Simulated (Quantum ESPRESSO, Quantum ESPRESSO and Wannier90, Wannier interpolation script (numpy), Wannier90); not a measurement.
## Mo: spin Hall conductivity from Wannier functions

How well does Mo turn a charge current into a spin current?

Calculated with Quantum ESPRESSO and Wannier90; PBE, plane waves, spinors with spin–orbit coupling; Wannier interpolation.

### Step 1. The structure

The structure is cubic, space group Im-3m (No. 229). The conventional cell has a = 3.147 Å, b = 3.147 Å, c = 3.147 Å, α = 90.00°, β = 90.00°, γ = 90.00°. Mo has 8 Mo at 2.73 Å nearest.

The cell is taken from the Crystallography Open Database. 

### Step 2. SCF on spinors

A spin Hall current needs spin–orbit coupling here, so the states are spinors from the start. The run fixes the density and the energy scale for the windows of the Wannier step.

Contents of scf.in:

```
&control
  calculation = 'scf', prefix = 'w', outdir = './tmp', pseudo_dir = './pseudo'
/
&system
  ibrav = 0, nat = 1, ntyp = 1
  ecutwfc = 68
  occupations = 'smearing', smearing = 'fd', degauss = 0.003675
  nbnd = 29
  noncolin = .true., lspinorb = .true.
/
&electrons
  conv_thr = 1e-09, mixing_beta = 0.4, mixing_mode = 'plain', electron_maxstep = 100
/
CELL_PARAMETERS angstrom
 -1.57341500 1.57341500 1.57341500
 1.57341500 -1.57341500 1.57341500
 1.57341500 1.57341500 -1.57341500
ATOMIC_SPECIES
 Mo 1.0 Mo.upf
ATOMIC_POSITIONS crystal
 Mo 0.00000000 0.00000000 0.00000000
K_POINTS automatic
 9 9 9 0 0 0
```

Launch:

```bash
$ OMP_NUM_THREADS=1 mpirun -n 4 pw.x -nk 4 -in scf.in > scf.out
```

The log of the run:

```text
[excerpt: banner, timings and solver notes left out]
Program PWSCF v.7.5 starts
     bravais-lattice index     =            0
     lattice parameter (alat)  =       5.1499  a.u.
     unit-cell volume          =     105.1445 (a.u.)^3
     number of atoms/cell      =            1
     number of atomic types    =            1
     number of electrons       =        14.00
     number of Kohn-Sham states=           29
     kinetic-energy cutoff     =      68.0000  Ry
     charge density cutoff     =     272.0000  Ry
     scf convergence threshold =      1.0E-09
     mixing beta               =       0.4000
     number of iterations used =            8  plain     mixing
     Exchange-correlation= PBE
                           (   1   4   3   4   0   0   0)
     Non magnetic calculation with spin-orbit
     celldm(1)=   5.149947  celldm(2)=   0.000000  celldm(3)=   0.000000
     celldm(4)=   0.000000  celldm(5)=   0.000000  celldm(6)=   0.000000
     crystal axes: (cart. coord. in units of alat)
               a(1) = (  -0.577350   0.577350   0.577350 )
               a(2) = (   0.577350  -0.577350   0.577350 )
               a(3) = (   0.577350   0.577350  -0.577350 )
     reciprocal axes: (cart. coord. in units 2 pi/alat)
               b(1) = ( -0.000000  0.866025  0.866025 )
               b(2) = (  0.866025 -0.000000  0.866025 )
               b(3) = (  0.866025  0.866025  0.000000 )
     PseudoPot. # 1 for Mo read from file:
     ./pseudo/Mo.upf
     Pseudo is Norm-conserving + core correction, Zval = 14.0
     Generated using ONCVPSP code by D. R. Hamann
     atomic species   valence    mass     pseudopotential
     Mo               14.00     1.00000     Mo( 1.00)
     48 Sym. Ops., with inversion, found
   Cartesian axes
     site n.     atom                  positions (alat units)
         1        Mo     tau(   1) = (   0.0000000   0.0000000   0.0000000  )
     number of k points=    35  Fermi-Dirac smearing, width (Ry)=  0.0037
                       cart. coord. in units 2pi/alat
        k(    1) = (   0.0000000   0.0000000   0.0000000), wk =   0.0013717
        k(    2) = (   0.0962250   0.0962250   0.0000000), wk =   0.0164609
        k(    3) = (   0.1924501   0.1924501   0.0000000), wk =   0.0164609
        k(    4) = (   0.2886751   0.2886751   0.0000000), wk =   0.0164609
        k(    5) = (   0.3849002   0.3849002   0.0000000), wk =   0.0164609
        k(    6) = (   0.1924501   0.0962250   0.0962250), wk =   0.0329218
        k(    7) = (   0.2886751   0.1924501   0.0962250), wk =   0.0658436
        k(    8) = (   0.3849002   0.2886751   0.0962250), wk =   0.0658436
[... cut ...]
    25.0576  25.0576  30.3579  30.3579  31.9729  31.9729  34.0315  34.0315
    40.1022  40.1022  41.1057  41.1057  45.3523
          k =-0.0000-0.0000 0.5774 (   984 PWs)   bands (ev):
   -39.4499 -39.4499 -15.5508 -15.5508 -13.1637 -13.1637 -13.0183 -13.0183
    17.2743  17.2743  17.5657  17.5657  22.0823  22.0823  22.2464  22.2464
    23.7409  23.7409  26.5688  26.5688  36.2129  36.2129  36.6394  36.6394
    37.9183  37.9183  40.9941  40.9941  47.8338
          k = 0.0000-0.0962 0.6736 (   992 PWs)   bands (ev):
   -39.4034 -39.4034 -15.6329 -15.6329 -13.2780 -13.2780 -13.0841 -13.0841
    16.7198  16.7198  17.0429  17.0429  22.4818  22.4818  22.9224  22.9224
    25.2804  25.2804  28.8974  28.8974  32.9062  32.9062  34.0753  34.0753
    39.9979  39.9979  41.3548  41.3548  45.3878
          k =-0.7698-0.0962-0.0962 (   997 PWs)   bands (ev):
   -39.3816 -39.3816 -15.6656 -15.6656 -13.3056 -13.3056 -13.1403 -13.1403
    16.5499  16.5499  16.5614  16.5614  22.6420  22.6420  24.8122  24.8122
    24.8586  24.8586  31.0850  31.0850  31.5491  31.5491  31.8114  31.8114
    41.5184  41.5184  41.5378  41.5378  43.2671
          k = 0.0000 0.0000 0.7698 (  1008 PWs)   bands (ev):
   -39.3610 -39.3610 -15.6934 -15.6934 -13.2731 -13.2731 -13.2500 -13.2500
    16.1391  16.1391  16.2308  16.2308  24.6534  24.6534  24.7976  24.7976
    25.2446  25.2446  29.7928  29.7928  31.4213  31.4213  31.8263  31.8263
    41.2075  41.2075  42.0476  42.0476  42.5519
     the Fermi energy is    21.4331 ev
!    total energy              =    -140.54741425 Ry
     estimated scf accuracy    <          3.2E-11 Ry
     smearing contrib. (-TS)   =      -0.00039763 Ry
     internal energy E=F+TS    =    -140.54701662 Ry
     The total energy is F=E-TS. E is the sum of the following terms:
     one-electron contribution =     -17.64193327 Ry
     hartree contribution      =      17.68026406 Ry
     xc contribution           =     -20.63711897 Ry
     ewald contribution        =    -119.94822844 Ry
     convergence has been achieved in   8 iterations
     XML data file, charge density, pseudopotentials, collected wavefunctions
     Called by init_run:
     Called by electrons:
     Called by c_bands:
     Called by *egterg:
     Called by h_psi:
                                        0.00s GPU  (     295 calls)
     General routines
     Parallel routines
=------------------------------------------------------------------------------=
   JOB DONE.
=------------------------------------------------------------------------------=
=------------------------------------------------------------------------------=
   JOB DONE.
=------------------------------------------------------------------------------=
```

The job ended after 4.9 s (4 MPI ranks of Intel Xeon 6975P-C (Granite Rapids), shared host; 19 s of CPU time).

Read from the output:

* Fermi energy: 21.43 eV

The run, held to time reversal, converged; its Fermi energy lies at 21.43 eV on this program's zero.

### Step 3. Reference path

A path that lies mostly off the mesh serves as the test of the interpolation.

Contents of bands.in:

```
&control
  calculation = 'bands', prefix = 'w', outdir = './tmp', pseudo_dir = './pseudo', verbosity = 'low'
/
&system
  ibrav = 0, nat = 1, ntyp = 1
  ecutwfc = 68
  occupations = 'smearing', smearing = 'fd', degauss = 0.003675
  nbnd = 29
  noncolin = .true., lspinorb = .true.
/
&electrons
  conv_thr = 1e-09, mixing_beta = 0.4, mixing_mode = 'plain', electron_maxstep = 100, diago_full_acc = .true.
/
CELL_PARAMETERS angstrom
 -1.57341500 1.57341500 1.57341500
 1.57341500 -1.57341500 1.57341500
 1.57341500 1.57341500 -1.57341500
ATOMIC_SPECIES
 Mo 1.0 Mo.upf
ATOMIC_POSITIONS crystal
 Mo 0.00000000 0.00000000 0.00000000
K_POINTS crystal_b
6
 0.00000000 0.00000000 0.00000000 10
 0.50000000 -0.50000000 0.50000000 10
 0.00000000 -0.00000000 0.50000000 10
 0.00000000 0.00000000 0.00000000 10
 0.25000000 0.25000000 0.25000000 10
 0.50000000 -0.50000000 0.50000000 10
```

Launch:

```bash
$ OMP_NUM_THREADS=1 mpirun -n 4 pw.x -nk 4 -in bands.in > bands.out
```

The log of the run:

```text
[excerpt: banner, timings and solver notes left out]
[banner, memory and clock lines left out]
     bravais-lattice index     =            0
     lattice parameter (alat)  =       5.1499  a.u.
     unit-cell volume          =     105.1445 (a.u.)^3
     number of atoms/cell      =            1
     number of atomic types    =            1
     number of electrons       =        14.00
     number of Kohn-Sham states=           29
     kinetic-energy cutoff     =      68.0000  Ry
     charge density cutoff     =     272.0000  Ry
     Exchange-correlation= PBE
[...]
25.3764  25.3764  30.3850  30.3850  30.9972  30.9972  31.1559  31.1559
    41.6851  41.6851  42.0315  42.0315  42.0359
          k = 0.0000 0.8660 0.0000 (   976 PWs)   bands (ev):
   -39.3494 -39.3494 -15.7105 -15.7105 -13.2812 -13.2812 -13.2812 -13.2812
    15.9938  15.9938  15.9938  15.9938  25.3916  25.3916  25.3916  25.3916
    25.5930  25.5930  30.0914  30.0914  30.8189  30.8189  30.8189  30.8189
    41.2188  41.2188  42.1947  42.1947  42.1947
     XML data file, pseudopotentials, collected wavefunctions
                                        0.00s GPU  (     469 calls)
                                        0.00s GPU  (     469 calls)
```

Elapsed: 5 s, on 4 MPI ranks; 19 s of CPU time.

### Step 4. Non-self-consistent run

This interface needs every point of a uniform mesh, without symmetry, and many empty states for the outer window.

Contents of nscf.in:

```
&control
  calculation = 'nscf', prefix = 'w', outdir = './tmp', pseudo_dir = './pseudo', verbosity = 'low'
/
&system
  ibrav = 0, nat = 1, ntyp = 1
  ecutwfc = 68
  occupations = 'smearing', smearing = 'fd', degauss = 0.003675
  nbnd = 46
  noncolin = .true., lspinorb = .true.
  nosym = .true., noinv = .true.
/
&electrons
  conv_thr = 1e-09, mixing_beta = 0.4, mixing_mode = 'plain', electron_maxstep = 100, diago_full_acc = .true.
/
CELL_PARAMETERS angstrom
 -1.57341500 1.57341500 1.57341500
 1.57341500 -1.57341500 1.57341500
 1.57341500 1.57341500 -1.57341500
ATOMIC_SPECIES
 Mo 1.0 Mo.upf
ATOMIC_POSITIONS crystal
 Mo 0.00000000 0.00000000 0.00000000
K_POINTS crystal
216
 0.0000000000 0.0000000000 0.0000000000 0.00462963
 0.0000000000 0.0000000000 0.1666666667 0.00462963
 0.0000000000 0.0000000000 0.3333333333 0.00462963
 ... (the rest of the uniform mesh)
```

Launch:

```bash
$ OMP_NUM_THREADS=1 mpirun -n 4 pw.x -nk 4 -in nscf.in > nscf.out
```

The log of the run:

```text
[excerpt: banner, timings and solver notes left out]
[banner, memory and clock lines left out]
     bravais-lattice index     =            0
     lattice parameter (alat)  =       5.1499  a.u.
     unit-cell volume          =     105.1445 (a.u.)^3
     number of atoms/cell      =            1
     number of atomic types    =            1
     number of electrons       =        14.00
     number of Kohn-Sham states=           46
     kinetic-energy cutoff     =      68.0000  Ry
     charge density cutoff     =     272.0000  Ry
[...]
Dense  grid:     7935 G-vectors     FFT dimensions: (  27,  27,  27)
     The potential is recalculated from file :
     ./tmp/w.save/charge-density
     Starting wfcs are   20 randomized atomic wfcs +   26 random wfcs
     Band Structure Calculation
     End of band structure calculation
     Number of k-points >= 100: set verbosity='high' to print the bands.
     the Fermi energy is    21.4245 ev
     (compare with:    21.4331 eV, computed in scf)
     XML data file, pseudopotentials, collected wavefunctions
                                        0.00s GPU  (    1899 calls)
                                        0.00s GPU  (    1899 calls)
```

Wall time 34 s (4 MPI ranks); 2.2 min of CPU time.

### Step 5. The interface to Wannier90

Overlaps between neighbouring points give spreads and the position operator; the spin matrices serve the spin current.

Contents of pw2wan.in:

```
&inputpp
  outdir = './tmp', prefix = 'w', seedname = 'w'
  write_mmn = .true., write_amn = .true., write_spn = .true., spn_formatted = .true.
/
```

Launch:

```bash
$ OMP_NUM_THREADS=1 mpirun -n 4 pw2wannier90.x -in pw2wan.in > pw2wannier90.out
```

The log of the run:

```text
[excerpt: banner, timings and solver notes left out]
[banner, memory and clock lines left out]
     Reading nscf_save data
     ./tmp/w.save/
     IMPORTANT: XC functional enforced from input :
     Exchange-correlation= PBE
                           (   1   4   3   4   0   0   0)
     Any further DFT definition will be discarded
     Please, verify this is what you really want
     Reading collected, re-writing distributed wavefunctions
      Spin CASE ( non-collinear )
  Wannier mode is: standalone
  -----------------
  *** Reading nnkp
  -----------------
[...]
0.000000    0.000000    0.000000  1  1  1    1.000000
[... cut ...]
  *** Compute  A projections
  Number of local k points =      216
  AMN calculated
  ---------------
  *** Compute  M
  ---------------
  Number of local k points =      216
  MMN calculated
  ------------------
  *** Compute  Spin
  ------------------
  Number of local k points =      216
  SPIN calculated
  *** Orbital terms are not computed
  *** SHC terms are not computed
  ----------------
  *** Write bands
  ----------------
  *** Plot info is not printed
  *** Parity info is not printed
  ------------
  *** Stop pp
  ------------
     Internal routines:
     Internal routines:
```

Elapsed: 18 s, on 4 MPI ranks; 70 s of CPU time.

### Step 6. Wannier90

The subspace is chosen for smoothness across the zone with the frozen states kept; with no localisation steps the functions are the projections of the trial orbitals on that subspace.

Contents of w.win:

```
num_wann = 18
num_bands = 38
exclude_bands = 1-8
dis_win_max = 62.33
dis_froz_max = 24.43
dis_num_iter = 100
dis_conv_tol = 1e-7
dis_mix_ratio = 0.8
num_iter = 0
conv_tol = 1e-6
conv_window = 4
num_print_cycles = 50
guiding_centres = true
spinors = true
spn_formatted = true
write_u_matrices = true
begin projections
f=0.000000,0.000000,0.000000:s;p;d
end projections
begin unit_cell_cart
ang
 -1.57341500 1.57341500 1.57341500
 1.57341500 -1.57341500 1.57341500
 1.57341500 1.57341500 -1.57341500
end unit_cell_cart
begin atoms_frac
Mo 0.00000000 0.00000000 0.00000000
end atoms_frac
mp_grid = 6 6 6
begin kpoints
 0.0000000000 0.0000000000 0.0000000000
 0.0000000000 0.0000000000 0.1666666667
 0.0000000000 0.0000000000 0.3333333333
 ... (the rest of the uniform mesh)
end kpoints
```

Launch:

```bash
$ OMP_NUM_THREADS=1 mpirun -n 4 wannier90.x w > wannier90.out
```

The log of the run:

```text
[excerpt: banners, tables of k-points and intermediate centres left out]
                                    SYSTEM
                                    ------
                              Lattice Vectors (Ang)
                    a_1    -1.573415   1.573415   1.573415
                    a_2     1.573415  -1.573415   1.573415
                    a_3     1.573415   1.573415  -1.573415
                   Unit Cell Volume:      15.58080  (Ang^3)
                        Reciprocal-Space Vectors (Ang^-1)
                    b_1    -0.000000   1.996671   1.996671
                    b_2     1.996671  -0.000000   1.996671
                    b_3     1.996671   1.996671   0.000000
 *----------------------------------------------------------------------------*
 |   Site       Fractional Coordinate          Cartesian Coordinate (Ang)     |
 +----------------------------------------------------------------------------+
 | mo   1   0.00000   0.00000   0.00000   |    0.00000   0.00000   0.00000    |
 *----------------------------------------------------------------------------*
                                ------------
                                K-POINT GRID
                                ------------
             Grid size =  6 x  6 x  6      Total points =  216
 *---------------------------------- MAIN ------------------------------------*
 |  Number of Wannier Functions               :                18             |
 |  Number of Objective Wannier Functions     :                18             |
 |  Number of input Bloch states              :                38             |
 |  Output verbosity (1=low, 5=high)          :                 1             |
[... cut ...]
 |  Iter     Omega_I(i-1)      Omega_I(i)      Delta (frac.)    Time   |<-- DIS
 +---------------------------------------------------------------------+<-- DIS
[... further iterations ...]
             <<<      Delta < 1.000E-07  over  3 iterations     >>>
             <<< Disentanglement convergence criteria satisfied >>>
        Final Omega_I    16.46863487 (Ang^2)
 +----------------------------------------------------------------------------+
 Writing checkpoint file w.chk... done
 *------------------------------- WANNIERISE ---------------------------------*
[... further iterations ...]
 | Iter  Delta Spread     RMS Gradient      Spread (Ang^2)  |<-- CONV
 +--------------------------------------------------------------------+<-- CONV
 Initial State
      0     0.278E+02     0.0000000000       27.7935930572  <-- CONV
 Final State
  WF centre and spread    1  ( -0.000000,  0.000000, -0.000000 )     2.21529349
  WF centre and spread    2  (  0.000000, -0.000000, -0.000000 )     2.21529349
  WF centre and spread    3  ( -0.000000,  0.000000,  0.000000 )     2.29491390
  WF centre and spread    4  ( -0.000000, -0.000000, -0.000000 )     2.29491390
  WF centre and spread    5  (  0.000000,  0.000000, -0.000000 )     2.29492507
  WF centre and spread    6  (  0.000000, -0.000000,  0.000000 )     2.29492507
  WF centre and spread    7  ( -0.000000,  0.000000, -0.000000 )     2.29492507
  WF centre and spread    8  ( -0.000000,  0.000000,  0.000000 )     2.29492507
  WF centre and spread    9  ( -0.000000, -0.000000, -0.000000 )     1.02793793
  WF centre and spread   10  ( -0.000000, -0.000000,  0.000000 )     1.02793793
  WF centre and spread   11  ( -0.000000, -0.000000, -0.000000 )     0.91362099
  WF centre and spread   12  ( -0.000000, -0.000000, -0.000000 )     0.91362099
  WF centre and spread   13  ( -0.000000,  0.000000, -0.000000 )     0.91362099
  WF centre and spread   14  ( -0.000000, -0.000000,  0.000000 )     0.91362099
  WF centre and spread   15  ( -0.000000, -0.000000, -0.000000 )     1.02793809
  WF centre and spread   16  ( -0.000000, -0.000000, -0.000000 )     1.02793809
  WF centre and spread   17  ( -0.000000,  0.000000, -0.000000 )     0.91362100
  WF centre and spread   18  ( -0.000000, -0.000000,  0.000000 )     0.91362100
  Sum of centres and spreads (  0.000000,  0.000000, -0.000000 )    27.79359306
         Spreads (Ang^2)       Omega I      =    16.468634871
        ================       Omega D      =     0.000288527
                               Omega OD     =    11.324669659
    Final Spread (Ang^2)       Omega Total  =    27.793593057
 Writing checkpoint file w.chk... done
 *---------------------------------------------------------------------------*
 |                               PLOTTING                                    |
 *---------------------------------------------------------------------------*
 All done: wannier90 exiting
```

This step gave:

```
gauge-invariant spread : 16.47 Å²
diagonal spread        : 2.89e-4 Å²
off-diagonal spread    : 11.32 Å²
total spread           : 27.79 Å²
```

[end of part 1 of 3]

[Logs and program files are shortened in this print: banners, set-up blocks, solver, clock and traceback lines can be left out without a mark of their own.]

[Logs are printed without paths, hosts, clocks, repeated set-up lines and the standing remarks that a program may print on its own settings, such as how far it seeks lower states.]

[Hosts, paths, dates, database ids (printed as entryN), source tags and the programs' standing remarks are cut or masked in the printed files.]

[Where a cell is said to come from a database of computed structures, the database is the Materials Project.]

[Lattice constants of own cells that a recipe calls measured were typed without a cited source.]
